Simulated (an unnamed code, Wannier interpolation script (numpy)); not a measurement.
# Fe: Hall response at cheaper and tighter settings

Aim: repeat the whole chain for Fe with tighter settings, and see what each step buys.

Method: PBEsol, plane waves, spinors with spin–orbit coupling; Wannier interpolation on the unnamed code's states.

**What experiment says.** Anomalous Hall conductivity: 1032 S/cm (counted along the magnetisation); bulk iron, as quoted in X. Wang, D. Vanderbilt, J. R. Yates and I. Souza, arXiv:0708.0858 (2007), Table II.

This is a report of a sequence of runs, with most program output left out.

The database entry behind the starting cell differs from later determinations by our own check (an axis about 0.7 % long against later determinations), so it need not match the best structure at ambient conditions.

## Step 1: Set-up

It takes space group Im-3m (No. 229, cubic). The conventional cell has a = 2.886 Å, b = 2.886 Å, c = 2.886 Å, α = 90.00°, β = 90.00°, γ = 90.00°. Fe has 8 Fe at 2.50 Å nearest.

As a file:

```cif
data_structure
_symmetry_space_group_name_H-M 'Im-3m'
_symmetry_Int_Tables_number 229
_cell_length_a 2.8860
_cell_length_b 2.8860
_cell_length_c 2.8860
_cell_angle_alpha 90.000
_cell_angle_beta 90.000
_cell_angle_gamma 90.000
_cell_volume 24.04
loop_
_atom_site_label
_atom_site_type_symbol
_atom_site_symmetry_multiplicity
_atom_site_Wyckoff_symbol
_atom_site_fract_x
_atom_site_fract_y
_atom_site_fract_z
_atom_site_occupancy
Fe1 Fe 2 a 0.00000 0.00000 0.00000 1
```

The cell is taken from the Crystallography Open Database. 

## Step 2: The state with spin–orbit coupling, the unnamed code

Anomalous and spin Hall currents need spin–orbit coupling here, so the states are spinors from the start. The run fixes the density and the energy scale for the windows of the Wannier step. With the coupling on, the direction of the moments lowers the symmetry and decides which components may be finite. A path through the zone is solved too, as a test for the model.

Starting order: parallel moments, majority spin along (0.00, 0.00, 1.00).

File input.yaml:

```yaml
crystal:
  lattice:
    - [-1.443, 1.443, 1.443]
    - [1.443, -1.443, 1.443]
    - [1.443, 1.443, -1.443]
  atoms:
    - { symbol: Fe, position: [0.0, 0.0, 0.0], spin: 2.8, spin_axis: [0.0, 0.0, 1.0] }
kpoints:
  mp_grid: { grid: [8, 8, 8] }
  band_path:
    path:
      - [0.0, 0.0, 0.0]
      - [0.5, -0.5, 0.5]
      - [0.0, 0.0, 0.5]
      - [0.0, 0.0, 0.0]
      - [0.25, 0.25, 0.25]
      - [0.5, -0.5, 0.5]
    npoints: 15
scf:
  occupations: { method: fermi_dirac, width: 0.05 }
  n_extra_bands: 12
  max_iter: 120
hamiltonian:
  xc: pbesol
  pseudopotentials: { kind: nc_fr }
magnetization:
  noncollinear: true
  spin_orbit: true
basis:
  ecutwfc: 860.0
output:
  write_bands: true
  eigenvalues: true
checkpoint:
  write: ck
```

On the command line:

```console
$ dft run input.yaml --threads 2 --pin off --max-ram 5120MiB --backend cpu --events-out ev --progress --plain --runs-dir out
```

Run time: 9 s. Hardware: 2 threads of Arm Neoverse V2, shared host; peak memory 0.33 GiB; 18 s of CPU time.

This step gave:

```
Fermi energy  : 17.11 eV
magnetization : 2.431 μB
```

The run ends ferromagnetic, in the typed pattern.

The cutoff lies under the one recommended for these potentials, to save time; total energies need not be converged at it.

## Step 3: Overlaps and projections

The dense sums are done on a tight-binding model made from this coarse mesh. The frozen window covers the Fermi energy, where the model has to be best; the outer window reaches high to give the trial orbitals states to project on.

Trial orbitals: Fe 4s, Fe 4p and Fe 3d (18 spinor functions). The windows are counted from the Fermi energy of the run before: outer to 47.4 eV above it, frozen to 2.0 eV.

input.yaml, the sections that differ from step 2:

```yaml
kpoints:
  mp_grid: { grid: [8, 8, 8] }
checkpoint:
  read: ck
  post_process_only: true
output:
  wannier:
    kmesh: [5, 5, 5]
    projections:
      - { species: Fe, l: s, shell: 4 }
      - { species: Fe, l: p, shell: 4 }
      - { species: Fe, l: d, shell: 3 }
    seedname: w
    disentanglement:
      window: [8.78, 64.53]
      frozen_window: [8.78, 19.11]
      conv_tol: 1.0e-07
      mix: 1.0
    minimise: true
    conv_tol: 1.0e-05
    max_iter: 1500
    write_tb: true
    ahc: { kmesh: [25, 25, 25], sigma_tolerance_s_per_cm: 25.0 }
# crystal, scf, hamiltonian, magnetization, basis: as in step 2
```

Wall time 43 s (2 threads); peak memory 0.49 GiB.

Read from the output:

| Property | Result |
| --- | --- |
| gauge-invariant spread | 9.872 Å² |
| total spread | 12.24 Å² |
| line searches of the spread | 43 |
| subspace iterations | 28 |
| mean miss of frozen states between mesh points | 0.008107 eV |

The run warns that some states missed the solver's threshold; the test on the path below shows whether that reached the model.

## Step 4: Interpolation on dense meshes

Now the model is summed over the zone. Several meshes show the convergence; the finer ones use the symmetry of the state to skip equivalent points.

A script picks the subspace from the projections, lowers the spread by a short descent, and takes spin and orbital operators from the orthonormalised projections. Pairs of states closer than 0.02 eV are damped in the spin and orbital sums (the key broadening serves the optics alone). Meshes are rounded to multiples of the Wannier mesh, and the results are averaged over the point group, which imposes its zeros and equalities. The tops of the windows are set anew from the energies on the Wannier mesh. Vectors are given as (σ_yz, σ_zx, σ_xy). The axis is that of the majority spin, which the programs print as a positive magnetization (up less down electrons); the magnetic moment of electrons points against their spin, so papers that count along it give the other sign.

File berry.in:

```
seed = w
model = projections
fermi_energy = 17.11018
temperature = 300
threads = 2
electrons = 8
moments = -0.000 -0.000 2.402
meshes = 25 25 25  60 60 60  90 90 90
reduce_mesh = true
outer_window = 8.78 61.54
frozen_window = 8.78 19.11
subspace_iterations = 15
spread_steps = 150
start = atomic
broadening = 0.1
plane = -0.0 -0.5 -0.5  0 1 0  0 0 1
plane_points = 61
node_window = 0.2
node_mesh = 14
tight_binding_limit = true
bands_file = bands.tsv
path = 0 0 0  0.5 -0.5 0.5  -0 0 0.5  0 0 0  0.25 0.25 0.25  0.5 -0.5 0.5
check_window = 1.5
```

On the command line:

```console
$ python berry.py berry.in
```

Run time: 32 s. Hardware: 2 threads; peak memory 0.27 GiB.

The model follows the run's bands within 1.5 eV of the Fermi energy to 37 meV r.m.s. and 307 meV at worst, inside the 50 and 400 meV that were set as limits.

On the meshes from coarse to fine the Hall conductivity along the spin axis at 300 K reads -624, -702 and -669 S/cm. The last step changes it by about 5 %.

On the meshes from coarse to fine the spin Hall component z:xy at 300 K reads 86, 97 and 76 (hbar/e) S/cm. The last step changes it by about 29 %, so the sum is not converged.

T = 300 K, mesh [90, 90, 90]. The anomalous Hall conductivity, xy by shift of the Fermi energy, zero at the neutral filling:

| shift of the Fermi energy (eV) | anomalous Hall conductivity, xy (S/cm) |
| --- | --- |
| -1.50 | 19.5 |
| -1.35 | 338 |
| -1.20 | -286 |
| -1.05 | -1150 |
| -0.95 | -1384 |
| -0.80 | 380 |
| -0.65 | -94.6 |
| -0.50 | -59.1 |
| -0.35 | -352 |
| -0.20 | -534 |
| -0.05 | -615 |
| 0.00 | -669 |
| 0.05 | -639 |
| 0.20 | -530 |
| 0.35 | -470 |
| 0.50 | -366 |
| 0.65 | -331 |
| 0.80 | -373 |
| 0.95 | -352 |
| 1.05 | -353 |
| 1.20 | -330 |
| 1.35 | -386 |
| 1.50 | -382 |

T = 300 K, mesh [90, 90, 90]. Spin Hall conductivity, z:xy against shift of the Fermi energy, zero at the neutral filling:

| shift of the Fermi energy (eV) | spin Hall conductivity, z:xy ((hbar/e) S/cm) |
| --- | --- |
| -1.50 | -225 |
| -1.40 | -79.9 |
| -1.35 | -57.3 |
| -1.25 | -190 |
| -1.20 | -169 |
| -1.10 | 25.4 |
| -1.00 | 492 |
| -0.95 | 821 |
| -0.85 | 454 |
| -0.75 | 85.1 |
| -0.70 | -93.2 |
| -0.60 | -182 |
| -0.55 | -117 |
| -0.45 | 96 |
| -0.35 | 178 |
| -0.30 | 190 |
| -0.20 | 218 |
| -0.10 | 196 |
| -0.05 | 149 |
| 0.00 | 75.6 |
| 0.05 | -49.4 |
| 0.10 | -110 |
| 0.20 | -133 |
| 0.30 | -148 |
| 0.35 | -144 |
| 0.45 | -134 |
| 0.55 | -118 |
| 0.60 | -116 |
| 0.70 | -114 |
| 0.75 | -111 |
| 0.85 | -99.4 |
| 0.95 | -84.7 |
| 1.00 | -76.4 |
| 1.10 | -60.3 |
| 1.20 | -43.6 |
| 1.25 | -36.6 |
| 1.35 | -20.6 |
| 1.40 | -10.3 |
| 1.50 | 9.6 |

## Step 5: SCF on spinors, the unnamed code

The chain is run anew with the cutoff, the self-consistent mesh, the Wannier mesh and the top of the frozen window raised together, so their effects aren't told apart.

Starting order: parallel moments, majority spin along (0.00, 0.00, 1.00).

input.yaml, the sections that differ from step 3:

```yaml
kpoints:
  mp_grid: { grid: [10, 10, 10] }
  band_path:
    path:
      - [0.0, 0.0, 0.0]
      - [0.5, -0.5, 0.5]
      - [0.0, 0.0, 0.5]
      - [0.0, 0.0, 0.0]
      - [0.25, 0.25, 0.25]
      - [0.5, -0.5, 0.5]
    npoints: 15
basis:
  ecutwfc: 980.0
output:
  write_bands: true
  eigenvalues: true
checkpoint:
  write: ck
# crystal, scf, hamiltonian, magnetization: as in step 3
```

On the command line:

```console
$ dft run input.yaml --threads 2 --pin off --max-ram 5120MiB --backend cpu --events-out ev --progress --plain --runs-dir out
```

Elapsed: 19 s, on 2 threads; peak memory 0.4 GiB; 39 s of CPU time.

Read from the output:

* Fermi energy: 17.11 eV
* magnetization: 2.261 μB

The run ends ferromagnetic, in the typed pattern.

Against the run before, the free energy moves by -974 meV an atom.

## Step 6: Wannier functions

The Wannier step is made anew for this run.

Trial orbitals: Fe 4s, Fe 4p and Fe 3d (18 spinor functions). The windows are counted from the Fermi energy of the run before: outer to 47.4 eV above it, frozen to 3.0 eV.

input.yaml, the sections that differ from step 5:

```yaml
kpoints:
  mp_grid: { grid: [10, 10, 10] }
checkpoint:
  read: ck
  post_process_only: true
output:
  wannier:
    kmesh: [7, 7, 7]
    projections:
      - { species: Fe, l: s, shell: 4 }
      - { species: Fe, l: p, shell: 4 }
      - { species: Fe, l: d, shell: 3 }
    seedname: w
    disentanglement:
      window: [8.8, 64.52]
      frozen_window: [8.8, 20.11]
      conv_tol: 1.0e-07
      mix: 0.5
    minimise: true
    conv_tol: 1.0e-05
    max_iter: 1500
    write_tb: true
    ahc: { kmesh: [21, 21, 21], sigma_tolerance_s_per_cm: 10.0 }
# crystal, scf, hamiltonian, magnetization, basis: as in step 5
```

Wall time 74 s (2 threads); peak memory 1.1 GiB; 2.4 min of CPU time.

This step gave:

```yaml
gauge_invariant_spread: 10.45 Å²
total_spread: 12.91 Å²
line_searches_of_the_spread: 35
subspace_iterations: 79
mean_miss_of_frozen_states_between_mesh_points: 0.004473 eV
```

The run warns that some states missed the solver's threshold; the test on the path below shows whether that reached the model.

## Step 7: Interpolation on dense meshes

The script again builds its own model from the overlaps and sums it.

File berry.in:

```
seed = w
model = projections
fermi_energy = 17.10912
temperature = 300
threads = 2
electrons = 8
moments = -0.000 -0.000 2.240
meshes = 28 28 28  56 56 56  91 91 91
reduce_mesh = true
outer_window = 8.8 61.87
frozen_window = 8.8 20.11
subspace_iterations = 15
spread_steps = 150
start = atomic
l_leaves_out = 2  # p shells of the metals
broadening = 0.1
plane = -0.0 -0.5 -0.5  0 1 0  0 0 1
plane_points = 61
node_window = 0.2
node_mesh = 14
tight_binding_limit = true
bands_file = bands.tsv
path = 0 0 0  0.5 -0.5 0.5  -0 0 0.5  0 0 0  0.25 0.25 0.25  0.5 -0.5 0.5
check_window = 1.5
```

On the command line:

```console
$ python berry.py berry.in
```

Wall time 42 s (2 threads); peak memory 0.63 GiB; 72 s of CPU time.

The model follows the run's bands within 1.5 eV of the Fermi energy to 7.0 meV r.m.s. and 26 meV at worst, inside the 50 and 400 meV that were set as limits.

On the meshes from coarse to fine the Hall conductivity along the spin axis at 300 K reads -688, -923 and -764 S/cm. The last step changes it by about 21 %, so the sum is not converged.

On the meshes from coarse to fine the spin Hall component z:xy at 300 K reads 43, 174 and 93 (hbar/e) S/cm. The last step changes it by about 87 %, so the sum is not converged.

## Step 8: SCF on spinors, the unnamed code

Starting order: parallel moments, majority spin along (0.00, 0.00, 1.00).

input.yaml, the sections that differ from step 6:

```yaml
kpoints:
  mp_grid: { grid: [13, 13, 13] }
  band_path:
    path:
      - [0.0, 0.0, 0.0]
      - [0.5, -0.5, 0.5]
      - [0.0, 0.0, 0.5]
      - [0.0, 0.0, 0.0]
      - [0.25, 0.25, 0.25]
      - [0.5, -0.5, 0.5]
    npoints: 15
basis:
  ecutwfc: 1220.0
output:
  write_bands: true
  eigenvalues: true
checkpoint:
  write: ck
# crystal, scf, hamiltonian, magnetization: as in step 6
```

On the command line:

```console
$ dft run input.yaml --threads 2 --pin off --max-ram 5120MiB --backend cpu --events-out ev --progress --plain --runs-dir out
```

Wall time 39 s (2 threads); peak memory 0.6 GiB.

Numbers from this step:

```
Fermi energy  : 17.12 eV
magnetization : 2.375 μB
```

The run ends ferromagnetic, in the typed pattern.

Against the run before, the free energy moves by -180 meV an atom.

## Step 9: The Wannier set

Trial orbitals: Fe 4s, Fe 4p and Fe 3d (18 spinor functions). The windows are counted from the Fermi energy of the run before: outer to 47.4 eV above it, frozen to 4.0 eV.

input.yaml, the sections that differ from step 8:

```yaml
kpoints:
  mp_grid: { grid: [13, 13, 13] }
checkpoint:
  read: ck
  post_process_only: true
output:
  wannier:
    kmesh: [8, 8, 8]
    projections:
      - { species: Fe, l: s, shell: 4 }
      - { species: Fe, l: p, shell: 4 }
      - { species: Fe, l: d, shell: 3 }
    seedname: w
    disentanglement:
      window: [8.78, 64.54]
      frozen_window: [8.78, 21.12]
      conv_tol: 1.0e-07
      mix: 1.0
    minimise: true
    conv_tol: 1.0e-05
    max_iter: 1500
    write_tb: true
    ahc: { kmesh: [24, 24, 24], sigma_tolerance_s_per_cm: 10.0 }
# crystal, scf, hamiltonian, magnetization, basis: as in step 8
```

Wall time 2 min (2 threads); peak memory 1.9 GiB; 3.9 min of CPU time.

This step gave:

```
gauge-invariant spread                         : 10.60 Å²
total spread                                   : 13.11 Å²
line searches of the spread                    : 45
subspace iterations                            : 52
mean miss of frozen states between mesh points : 0.003507 eV
```

The run warns that some states missed the solver's threshold; the test on the path below shows whether that reached the model.

## Step 10: Sums over the zone

File berry.in:

```
seed = w
model = projections
fermi_energy = 17.12284
temperature = 300
threads = 2
electrons = 8
moments = 0.000 0.000 2.346
meshes = 24 24 24  56 56 56  88 88 88
reduce_mesh = true
outer_window = 8.78 64.49
frozen_window = 8.78 21.12
subspace_iterations = 15
spread_steps = 150
start = atomic
l_leaves_out = 2  # p shells of the metals
broadening = 0.2
plane = -0.5 -0.5 -0.0  1 0 0  0 1 0
plane_points = 61
node_window = 0.2
node_mesh = 14
tight_binding_limit = true
bands_file = bands.tsv
path = 0 0 0  0.5 -0.5 0.5  -0 0 0.5  0 0 0  0.25 0.25 0.25  0.5 -0.5 0.5
check_window = 1.5
```

On the command line:

```console
$ python berry.py berry.in
```

It took 47 s on 2 threads; peak memory 0.95 GiB; 75 s of CPU time.

The model follows the run's bands within 1.5 eV of the Fermi energy to 2.6 meV r.m.s. and 13 meV at worst, inside the 50 and 400 meV that were set as limits.

On the meshes from coarse to fine the Hall conductivity along the spin axis at 300 K reads -723, -1068 and -820 S/cm. The last step changes it by about 30 %, so the sum is not converged.

On the meshes from coarse to fine the spin Hall component z:xy at 300 K reads -14, 136 and 49 (hbar/e) S/cm. The last step changes it by about 175 %, so the sum is not converged.

## Step 11: The runs together

| run | Hall conductivity along the spin axis (S/cm) | spin Hall conductivity ((hbar/e) S/cm) | miss along the path near the Fermi energy, r.m.s. (eV) | core-minutes |
| --- | --- | --- | --- | --- |
| 860 eV, SCF 8×8×8, Wannier 5×5×5 | -669 | 76 | 0.0369 | 2.8 |
| 980 eV, SCF 10×10×10, Wannier 7×7×7 | -764 | 93 | 0.00700 | 4.5 |
| 1220 eV, SCF 13×13×13, Wannier 8×8×8 | -820 | 49 | 0.00256 | 6.9 |

The runs together. Table of anomalous Hall conductivity by shift of the Fermi energy, zero at the neutral filling:

| shift of the Fermi energy (eV) | 860 eV, SCF 8×8×8, Wannier 5×5×5 (S/cm) | 980 eV, SCF 10×10×10, Wannier 7×7×7 (S/cm) | 1220 eV, SCF 13×13×13, Wannier 8×8×8 (S/cm) |
| --- | --- | --- | --- |
| -1.50 | 19.5 | 253 | 96 |
| -1.40 | 268 | 475 | 329 |
| -1.30 | 297 | 403 | 423 |
| -1.20 | -286 | -436 | -369 |
| -1.10 | -871 | -1140 | -1112 |
| -1.00 | -1582 | -1301 | -1427 |
| -0.90 | -554 | -1008 | -1001 |
| -0.80 | 380 | 514 | 401 |
| -0.65 | -94.6 | 288 | 189 |
| -0.55 | 139 | 436 | 235 |
| -0.45 | -304 | 27.8 | -33.5 |
| -0.35 | -352 | -270 | -301 |
| -0.25 | -456 | -477 | -199 |
| -0.15 | -583 | -713 | -599 |
| -0.05 | -615 | -842 | -791 |
| 0.00 | -669 | -764 | -820 |
| 0.05 | -639 | -637 | -766 |
| 0.15 | -523 | -783 | -687 |
| 0.25 | -518 | -849 | -510 |
| 0.35 | -470 | -447 | -463 |
| 0.45 | -396 | -400 | -396 |
| 0.55 | -352 | -398 | -378 |
| 0.65 | -331 | -389 | -385 |
| 0.80 | -373 | -364 | -365 |
| 0.90 | -359 | -366 | -362 |
| 1.00 | -347 | -373 | -364 |
| 1.10 | -360 | -363 | -337 |
| 1.20 | -330 | -394 | -355 |
| 1.30 | -381 | -424 | -377 |
| 1.40 | -386 | -433 | -382 |
| 1.50 | -382 | -465 | -434 |

## Step 12: Summary of results

* Hall conductivity along the spin axis, 860 eV, SCF 8×8×8, Wannier 5×5×5: -669 S/cm
* Hall conductivity along the spin axis, 980 eV, SCF 10×10×10, Wannier 7×7×7: -764 S/cm, in doubt
* Hall conductivity along the spin axis, 1220 eV, SCF 13×13×13, Wannier 8×8×8: -820 S/cm, in doubt

**Reading.** From the first to the last of the runs compared the Hall conductivity along the spin axis goes from -669 to -820 S/cm, at 2.5 times the cost; the last two runs differ by about 56, less than the last mesh step of their own sums (248), so at the Fermi energy no effect of these settings is shown. In doubt for 860 eV, SCF 8×8×8, Wannier 5×5×5: the spin Hall value (not converged in the mesh; on the coarsest mesh the averaging over the point group removed a part that isn't small against it). In doubt for 980 eV, SCF 10×10×10, Wannier 7×7×7: the Hall value (not converged in the mesh) and the spin Hall value (not converged in the mesh; on the coarsest mesh the averaging over the point group removed a part that isn't small against it). In doubt for 1220 eV, SCF 13×13×13, Wannier 8×8×8: the Hall value (not converged in the mesh) and the spin Hall value (not converged in the mesh; on the coarsest mesh the averaging over the point group removed a part that isn't small against it). The key l_leaves_out is set in some of the runs alone, so the orbital Hall values in their logs rest on different operators. The spin Hall value goes 76? → 93? → 49? (? marks a value in doubt). Even the last cutoff lies under the one recommended for the potentials. The net moment goes 2.43 → 2.26 → 2.38 μB, and the miss along the path 37 → 7.0 → 2.6 meV. Only the intrinsic part is computed; wherever there are carriers, scattering adds side-jump and skew parts of either sign. The typed magnetic state was kept.

Computed beside measured (counted along the magnetisation):

| run | computed (S/cm) | measured | ratio |
| --- | --- | --- | --- |
| 860 eV, SCF 8×8×8, Wannier 5×5×5 | 669 | 1032 | 0.65 |
| 980 eV, SCF 10×10×10, Wannier 7×7×7 | 764 | 1032 | 0.74 |
| 1220 eV, SCF 13×13×13, Wannier 8×8×8 | 820 | 1032 | 0.79 |

Verdict: The last run gives 0.79 of the measured value, fair agreement. The cited paper computes 753 S/cm itself, close to the value here, so the miss is not peculiar to this run. The direction of the moments in the measurement isn't matched here. Measured values hold side-jump and skew-scattering parts, disorder and temperature, and differ between samples; the intrinsic part is sensitive to where the functional puts states near the Fermi energy.

[Logs and program files are shortened in this print: banners, set-up blocks, solver, clock and traceback lines can be left out without a mark of their own.]

[Logs are printed without paths, hosts, clocks, repeated set-up lines and the standing remarks that a program may print on its own settings, such as how far it seeks lower states.]

[Hosts, paths, dates, database ids (printed as entryN), source tags and the programs' standing remarks are cut or masked in the printed files.]

[Where a cell is said to come from a database of computed structures, the database is the Materials Project.]

[Lattice constants of own cells that a recipe calls measured were typed without a cited source.]
